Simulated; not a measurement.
# BP (F-43m): Y_B, q = +1, part 2 of 2

How does the lattice of BP (F-43m) respond to Y_B at charge +1, and which states lie at the filling edge? The model is a cell of 54 host atoms with 1 B taken out and 1 Y put in.

Plane-wave PAW DFT, r2SCAN; relaxation and single points of a defect supercell at fixed charge in a uniform background.

So far: The starting structure; Relaxing the atoms, r2SCAN.

## (3) Levels and charges at this geometry

Level of this step: plane-wave PAW DFT, r2SCAN; single point of a charged defect supercell on the structure relaxed with r2SCAN; PAW set soft_1.

This run also reports how far each state near the gap is spread, and the spin density at the nuclei.

File qp1_M1.point/input.yaml:

```yaml
crystal:
  checkpoint: "../qp1_M1.relax.run"
  host: checkpoint
total_charge: 1
basis:
  ecutwfc: 500
  xc_grid: 2
hamiltonian:
  xc: r2scan
  pseudopotentials: { kind: paw, paw: { folder: soft_1 } }
kpoints:
  mp_grid: { grid: [2, 2, 2], shift: [0.5, 0.5, 0.5] }
magnetization:
  spin_polarized: true
  initial_magnetization: 1
  spin_locking: { lock_magnetization: hard }
scf:
  occupations: { method: fixed }
  max_iter: 100
output:
  forces: true
  eigenvalues: true
  charged_corrections:
    epsilon: 9.31
    static_epsilon: 9.42
    defect_position: [0.666667, 0.333333, 0.666667]
  eigenstates: { localisation: true }
  populations: true
  efg: {}
checkpoint:
  read: "../qp1_M1.relax.run"
  write: "../qp1_M1.point.run"
  compress: false
  write_wavefunctions: false
  write_every: 100000
```

Started as:

```sh
$ dft run input.yaml --threads 4 --pin off --max-ram 7536MiB --backend cpu --events-out ev --progress --plain --runs-dir out
```

Numbers of over 12 decimals in the logs are rounded to 6 here.

The log of the run:

```text
[...]
crystal.checkpoint: the structure is that of <dir>, a `relax` run, at its step 11: its result, under r2scan at a charge of 1 e; 54 atoms read, 0 with a starting moment; crystal.structure_sha256 for this input is
Y: output.efg is read without spin–orbit coupling, which moves field gradients at and beside such atoms by some per cent and up to a factor of two; PAW files take it under magnetization.noncollinear and magnetization.spin_orbit
[...]
Crystal: 54 atoms, lattice volume = 630.129 Å³
Basis set: ecut = 500 eV, 16049 PW (Γ), exchange–correlation on 144×144×144 points (8 copies of the dense FFT grid, shifted against one another)
Bands: 166, of which v1, the nominal top of the filled ones, is band 112 counted from 1 (111 counted from 0)
Symmetry: 1 space group operations
[...]
k-points: 4 of 8 (time reversal used)
[...]
Stability of the state it starts from, as read at its close in the collinear treatment: not read, because the mixer in use, unlike msr1, does not test its closes by its own steps (another_mixer); its run was given moments
Starting moments: Σ|m| = 1 μB on 54 of 54 sites; this step starts from the density that it was given
[...]
SCF iter   1: F=—  HF=-28458.252140 eV  |F-HF|=—  |Δ(HF+E_count)|=         —  Δρ=2.42e-7 (↑2.42e-7 ↓2.40e-7)  dr2=1.11e-9  dr2_τ=1.17e-11  dr2_m=8.98e-13  M=1.000 μB ∫|m|=1.160 μB  β_m=1.20  ethr=1.57e-12  ⟨swp⟩=3.4  Hψ=3104  notcnv=0
[...]
SCF iter   2: F=-28458.252140 eV  HF=-28458.252140 eV  |F-HF|=2.87e-10  |Δ(HF+E_count)|=  2.80e-10  Δρ=1.82e-7 (↑1.82e-7 ↓1.82e-7)  dr2=6.52e-10  dr2_τ=6.35e-12  dr2_m=2.38e-14  M=1.000 μB ∫|m|=1.160 μB  ethr=1.00e-12  ⟨swp⟩=1.0  Hψ=1360  notcnv=0
SCF 1 converged in 2 iterations: F = -28458.252140 eV  dr2 = 6.52e-10
[...]
this state was not tested for a lower state beside it, because the mixer in use, unlike msr1, does not test its closes by its own steps (another_mixer; see scf.mixing.algorithm and scf.lower_state_search)
SCF converged after 2 iterations
Magnetization: 1.0000 μB (112.0000 up, 111.0000 down)
Absolute magnetization: 1.1640 μB (∫|ρ↑−ρ↓|, with the PAW one-centre terms)
[...]
Per-site moments (μB) at R_I (Å): [(0.000336244, 0.807668), (0.000411607, 0.798488), (0.00142786, 0.808500), [... 51 left out ...]
Free energy (F): -28458.252140 eV
[...]
Internal energy: -28458.252140 eV  (E = F + TS)
E sigma→0 (E₀):  -28458.252140 eV
Fermi energy:    10.036921 (↑ 10.036921, ↓ 9.694956) eV
[...]
--- Forces (eV/Å), atoms counted from 1 ---
  atom   1  B      0.00140174    -0.00002193     0.00160205
  atom   2  P     -0.00009795     0.00500366     0.00040686
  [... 2 atoms left out ...]
  atom   5  B      0.00342367    -0.00140561     0.00270411
  [... 5 atoms left out ...]
  atom  11  B      0.00245304    -0.00310233    -0.00020390
  [... 10 atoms left out ...]
  atom  22  P      0.00152996    -0.01418530    -0.00219847
  [... 1 atom left out ...]
  atom  24  P      0.00331895     0.01211126    -0.00247155
  atom  25  B      0.00257704    -0.00395315    -0.00032638
  [... 2 atoms left out ...]
  atom  28  P      0.01098687     0.01535473     0.01041180
  [... 11 atoms left out ...]
  atom  40  P      0.00243033     0.00328305    -0.00091975
  [... 4 atoms left out ...]
  atom  45  B     -0.00475739    -0.00260495    -0.00228588
  [... 1 atom left out ...]
  atom  47  Y     -0.00085921     0.00556110     0.00397517
  [... 3 atoms left out ...]
  atom  51  B     -0.00958272     0.00512933    -0.00291363
  [... 3 atoms left out ...]
  max |Σ_I F_I| component: 5.78e-3 eV/Å
--- PAW observables at the nuclei: V_zz in 10²¹ V/m², potentials from the cell's mean, atoms counted from 1 ---
  [... 8 lines on atoms farther from the defect left out ...]
  atom   5  B  V_zz =    +0.142466   η = 0.5243   by run symmetry: allowed
            electrostatic potential = -326.646978 V   contact ρ = 485.104930 e/Å³   contact ρ_s (e/Å³): all electrons +0.056441, valence +0.061659
  [... 10 lines on atoms farther from the defect left out ...]
  atom  11  B  V_zz =    -0.132920   η = 0.8039   by run symmetry: allowed
[...]
atom  22  P  V_zz =    -5.969633   η = 0.3917   by run symmetry: allowed
[...]
atom  24  P  V_zz =    -7.517259   η = 0.2993   by run symmetry: allowed
[...]
atom  25  B  V_zz =    +0.239830   η = 0.7666   by run symmetry: allowed
[...]
atom  28  P  V_zz =    -5.375490   η = 0.5292   by run symmetry: allowed
[...]
atom  40  P  V_zz =    -6.491826   η = 0.0450   by run symmetry: allowed
[...]
atom  45  B  V_zz =    +0.423327   η = 0.6297   by run symmetry: allowed
[...]
atom  47  Y  V_zz =    +4.871996   η = 0.8281   by run symmetry: allowed
[...]
atom  51  B  V_zz =    +0.400763   η = 0.7481   by run symmetry: allowed
[...]
--- Charged-cell corrections in eV (Makov–Payne, q = +1.000 e, ε = 9.310 of the electrons, 9.420 with the ions) ---
[...]
E_corr1          = +0.260537  (monopole, q²α_M/2εL)
  F Makov-Payne    = n/a  (the rows are of the electrons' constant alone; dft place-levels tells what screens the charge)
[...]
--- Band table (eV; the first three rows and the last of 8) ---
[...]
[... further k-points left out ...]
--- Löwdin populations: 54 sites ---
  site symbol       q [e]    m [muB]
     0      B      3.6256     0.0006
     1      P      4.2529     0.0003
  [... 2 atoms left out ...]
     4      B      3.6355     0.0224
  [... 5 atoms left out ...]
    10      B      3.6383     0.0216
  [... 10 atoms left out ...]
    21      P      4.4542     0.2141
  [... 1 atom left out ...]
    23      P      4.5576     0.0108
    24      B      3.6371     0.0042
  [... 2 atoms left out ...]
    27      P      4.4574     0.2354
  [... 11 atoms left out ...]
    39      P      4.6031     0.0025
  [... 4 atoms left out ...]
    44      B      3.6384     0.0036
  [... 1 atom left out ...]
    46      Y     10.4258     0.0372
  [... 3 atoms left out ...]
    50      B      3.6366     0.0004
  [... 3 atoms left out ...]
  spilling = 0.008518 (of n_electrons = 223.000000)
```

Wall time 62 s (4 threads of Arm Neoverse V1, shared host); peak memory 3 GiB; 4 min of CPU time.

States next to the filling edge at the first k-point, on the run's own zero (eigenstates.tsv). The participation number counts the atoms that a state is spread over, of 54; bands count from 0.

```
spin  band  energy (eV)  occupation  participation  largest share on  share
down   105        8.365        1.00           44.1               P22   0.05
down   106        8.474        1.00           48.5               P42   0.03
down   107        8.798        1.00           35.2               P40   0.08
down   108        8.978        1.00           39.0               P28   0.08
down   109        9.478        1.00           30.9               P22   0.10
down   110        9.695        1.00           21.9               P24   0.13
down   111       10.146        0.00           18.6               P28   0.14
down   112       11.311        0.00           31.3               Y47   0.12
down   113       11.415        0.00           35.3               Y47   0.09
down   114       11.498        0.00           46.7               P22   0.04
down   115       11.684        0.00           35.3               Y47   0.11
  up   106        8.427        1.00           48.5               P42   0.03
  up   107        8.755        1.00           35.1               P40   0.09
  up   108        8.890        1.00           39.5               P24   0.06
  up   109        9.309        1.00           27.2               P22   0.13
  up   110        9.630        1.00           27.9               Y47   0.09
  up   111        9.771        1.00           27.5               P28   0.10
  up   112       11.265        0.00           31.8               Y47   0.11
  up   113       11.367        0.00           32.0               Y47   0.11
  up   114       11.474        0.00           46.3               P22   0.05
  up   115       11.639        0.00           30.7               Y47   0.13
  up   116       11.752        0.00           47.0               Y47   0.05
```

Under r2SCAN at the first k-point of a 2×2×2 shifted mesh, the highest filled state is spin up, spread over 28 of 54 atoms, and the lowest empty one, 0.37 eV above it, is spin down, spread over 19 of 54 atoms.

Löwdin populations of the atoms near the centre, and their excess over far atoms of the same element, which can also hold differences between inequivalent host sites (the log counts sites from 0):

```
atom  distance from the centre (Å)  electrons  excess
 Y47                          0.78     10.426       -
 P40                          1.98      4.603   0.344
 P24                          2.17      4.558   0.298
 P28                          2.70      4.457   0.198
 P22                          2.78      4.454   0.195
 B11                          3.17      3.638   0.012
  B5                          3.18      3.636   0.009
 B25                          3.19      3.637   0.011
```

The largest moments in the atoms' spheres: P28 0.07, P22 0.07, B53 0.05, B41 0.05, Y47 0.02, P34 0.02 μB.

Isotropic hyperfine couplings from the contact spin densities (Fermi contact term with core polarisation, no dipolar part), the largest:

```
atom  isotope  distance from the centre (Å)  contact spin density (e/Å³)  A (MHz)
 P22      31P                          2.78                         1.61    431.7
 P28      31P                          2.70                         1.43    383.1
 P20      31P                          4.92                        0.332     89.1
 P32      31P                          4.94                        0.294     78.8
  P4      31P                          4.87                        0.226     60.6
 P16      31P                          4.88                        0.218     58.6
 B41      11B                          3.26                        0.272     57.8
 B53      11B                          3.28                        0.251     53.3
 P26      31P                          3.71                       0.0963     25.8
 P10      31P                          3.74                       0.0775     20.8
```

From the caveats of place-levels on the r2SCAN run of this state at a 2×2×2 shifted mesh, each cut to its opening words:

- charge +1 (1 μB): it parts from the run at its places by a charge that spreads by about 2.8 Å along one vector (1.4 Å or more is wide), by its potential at epsilon 9.31, taken [...]
- charge +1 (1 μB): its alignment with the host at atomic sites is doubtful: the mean over the far sites moves by -0.0654 eV from their farther parts to their nearer, more than [...]
- charge +1 (1 μB): the far atoms show a dipole or second moment of the defect's charge, for which the correction takes or leaves out 0.342 eV: further moments aren't read, and [...]
- charge +1 (1 μB): flagged: stability check not made

## (4) Outcome

* charge: +1
* total moment: 1.00 μB, locked in the input
* energy gained in the first finished relaxation of this state as set up: 16.27 eV, from the randomly displaced start
* largest displacement from the ideal sites: 0.82 Å
* neighbours of Y47: P 2.44, P 2.44, P 2.51, B 2.66, P 2.66, B 2.69 Å
* move of Y47 off its site: 0.78 Å
* highest filled state at the first k-point: spin up, spread over 28 of 54 atoms
* lowest empty state at the first k-point: 0.37 eV above it, spin down, spread over 19 of 54 atoms

What this shows: At charge +1 the cell relaxes by 16.27 eV from its start (a figure that depends in part on that start) in its first finished relaxation; after the last one (r2SCAN) atoms stand up to 0.82 Å from the ideal sites; at the first k-point the highest filled state is spread over 28 of 54 atoms and the lowest empty one lies 0.37 eV above it. place-levels (r2SCAN) holds charge +1 at 1 μB, and puts (+1/0) at 0.34 eV above the valence top, with a gap of 1.41 eV. The energy fell by 16.274 eV from the randomly displaced start; against the sites as typed, P22 ends farthest off, by 0.82 Å, once the mean shift is taken out. Y47 ends 0.78 Å from where it was put, so the defect's name tells the start alone. Against a neutral run at the same places, place-levels reads the difference in charge as wide (2.85 Å where it is widest against the cell, wide from 1.36 Å); the carrier so read can be that of either run. Under r2SCAN the spin or a carrier reads as spread out; as far as it is, those hyperfine couplings shrink as the cell grows and aren't those of a centre alone. Limits: r2SCAN makes the gap too small and tends to spread out bound carriers.

[Logs are printed without paths, hosts, clocks, repeated set-up lines and the standing remarks that a program may print on its own settings, such as how far it seeks lower states.]

[Hosts, paths, dates, database ids (printed as entryN), source tags and the programs' standing remarks are cut or masked in the printed files.]

[A defect's name tells the site on which it was built; relaxed atoms can leave that site.]

[For some hosts the program warned that the k-mesh of the response run may be too coarse for force constants and the static dielectric constant; such warnings are not shown here.]
